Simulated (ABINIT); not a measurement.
Related calculations, starting from BaTiO3 (Barioperovskite).

The structure is orthorhombic, space group Amm2 (No. 38). The conventional cell has a = 3.986 Å, b = 5.674 Å, c = 5.690 Å, α = 90.00°, β = 90.00°, γ = 90.00°. Nearest to Ba lie 12 O at 2.77 to 2.92 Å. Ti has 6 O at 1.93 to 2.09 Å nearest. Nearest to O lie 2 Ti at 2.00 Å and 4 Ba at 2.77 to 2.92 Å. Nearest to O lie 2 Ti at 1.93 to 2.09 Å and 4 Ba at 2.81 to 2.84 Å. Farther neighbours and most contacts between anions are not listed.

```cif
data_structure
_symmetry_space_group_name_H-M 'P 1'
_symmetry_Int_Tables_number 1
_cell_length_a 3.9855
_cell_length_b 4.0178
_cell_length_c 4.0178
_cell_angle_alpha 89.834
_cell_angle_beta 90.000
_cell_angle_gamma 90.000
_cell_volume 64.34
loop_
_atom_site_label
_atom_site_type_symbol
_atom_site_fract_x
_atom_site_fract_y
_atom_site_fract_z
_atom_site_occupancy
Ba1 Ba 0.00000 0.00000 0.00000 1
Ti2 Ti 0.50000 0.51240 0.51240 1
O3 O 0.00000 0.48740 0.48740 1
O4 O 0.50000 0.50524 0.99184 1
O5 O 0.50000 0.99184 0.50524 1
```

The cell and positions come from the Crystallography Open Database and are kept as given unless a step says otherwise. Spin-orbit coupling is left out unless a run names it.

One G0W0 run on LDA (2×2×2 mesh, 120 bands, screening to 106.1 eV, Godby-Needs plasmon pole) corrected all points of the mesh. The rows give the lowest empty level at some of them and its correction, each set counted from its own valence top. Program: ABINIT 10.8.3.

```
              k point  LDA level (eV)  correction (eV)
                    Γ            1.82            1.586
(0.500, 0.000, 0.000)           2.018            1.630
(0.000, 0.500, 0.000)           2.068            1.625
(0.500, 0.500, 0.500)           4.196            1.692
```

Question: Fit the values against the LDA level by a straight line and predict the withheld point, (0.000, 0.500, 0.500) (LDA level = 3.565). How good is the prediction?

Least squares: the means are x = 2.526 and y = 1.633 eV; Σ(x − x̄)(y − ȳ) = 0.1378 and Σ(x − x̄)² = 3.753, so the slope is 0.03672.

correction: 1.540 +0.0367 x eV, with an r.m.s. residual of 0.014 eV. It predicts 1.671 eV; the run gave 1.667 eV, a miss of −0.004 eV, 4 % of the range of the series. The miss is well under the scatter of the fit, which is partly luck.

A rigid shift has slope zero. Here the lowest empty band is stretched by 3.7 %, and over these points the correction spans 0.11 eV.

Limits: not at the basis limit; no spin-orbit coupling; coarse k mesh.

Measured cost of this study's runs, whether or not they are used above (ABINIT, LDA, BaTiO3, 5 atoms, cutoff 38 Ha), on shared hosts:

| run | k-mesh | bands | screening cutoff | frequencies | hardware | wall time |
| --- | --- | --- | --- | --- | --- | --- |
| SCF | 6×6×6 | – | – | – | 8 MPI ranks of Arm Neoverse N1 | 88 s |
| states at fixed density | 2×2×2 | 132 | – | – | 6 MPI ranks of Arm Neoverse N1 | 40 s |
| screening | 2×2×2 | 120 | 3.9 Ha | plasmon pole | 8 MPI ranks of Arm Neoverse N1 | 20 s |
| G0W0 self-energy | 2×2×2 | 120 | 3.9 Ha | plasmon pole | 8 MPI ranks of Arm Neoverse N1 | 32 s |

Each time is that of one step. Some steps read the files of earlier runs, which need not all be listed here.

[Paths, hosts, dates, memory and timing lines, banners, echoed tables and standing remarks are left out of the program output.]

[Logs are printed without paths, hosts, clocks, repeated set-up lines and the standing remarks that a program may print on its own settings, such as how far it seeks lower states.]

[Runs of the session that timed out or met a known fault of the program may be left out.]

[Hosts, paths, dates, database ids (printed as entryN), source tags and the programs' standing remarks are cut or masked in the printed files.]

[G0W0 gaps are taken among the corrected bands and points alone; a level outside them can change the order at an edge.]

[Where the unnamed code stands beside ABINIT at settings called matched, ABINIT's density can come from a denser mesh and the files from another edition; pairs whose starting gaps differed by over 0.03 eV were left out, so agreement reads better than it is.]
